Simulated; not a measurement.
Rows from a G0W0 calculation on ThSO (P4/nmm) (G0W0 on LDA+U, plane waves, PAW; 4×4×2 mesh, 441 empty bands, screening to 150 eV), in eV. Spin-orbit coupling is left out.

| row | k | band | start | Σx | Σc at the solution | Vxc |
| --- | --- | --- | --- | --- | --- | --- |
| A | Γ | c1 | 13.703 | -7.754 | -4.051 | -12.030 |
| B | Γ | v1 | 12.464 | -19.969 | 2.309 | -17.104 |
| C | Γ | v2 | 12.382 | -19.725 | 2.179 | -16.947 |
| D | Γ | c2 | 15.486 | -9.035 | -4.577 | -14.342 |

Question: Give the quasiparticle energies and the shift of each level.

The quasiparticle equation reads E = start + Σx + Σc(E) − Vxc.

| row | E (eV) | shift (eV) |
| --- | --- | --- |
| A | 13.928 | +0.225 |
| B | 11.908 | −0.556 |
| C | 11.783 | −0.599 |
| D | 16.216 | +0.730 |

The gap over the computed points goes from 1.24 eV to 2.02 eV.

Limits: not at the basis limit; f levels unsure; no spin-orbit coupling; coarse k mesh.

Cost of the run (G0W0, LDA+U, ThSO, 6 atoms, k-mesh 4×4×2, cutoff 420 eV, 441 empty bands, screening cutoff 150 eV, contour deformation): 13 s of wall time on 1 × NVIDIA H100 80GB HBM3 (shared by up to 3 runs) with 3 threads of AMD EPYC 7R13 (Zen 3), shared host.

[Runs of the session that timed out or met a known fault of the program may be left out.]

[Cells called generated may have been cut or substituted from an entry of the Crystallography Open Database or the Materials Project.]

[Hosts, paths, dates, database ids (printed as entryN), source tags and the programs' standing remarks are cut or masked in the printed files.]
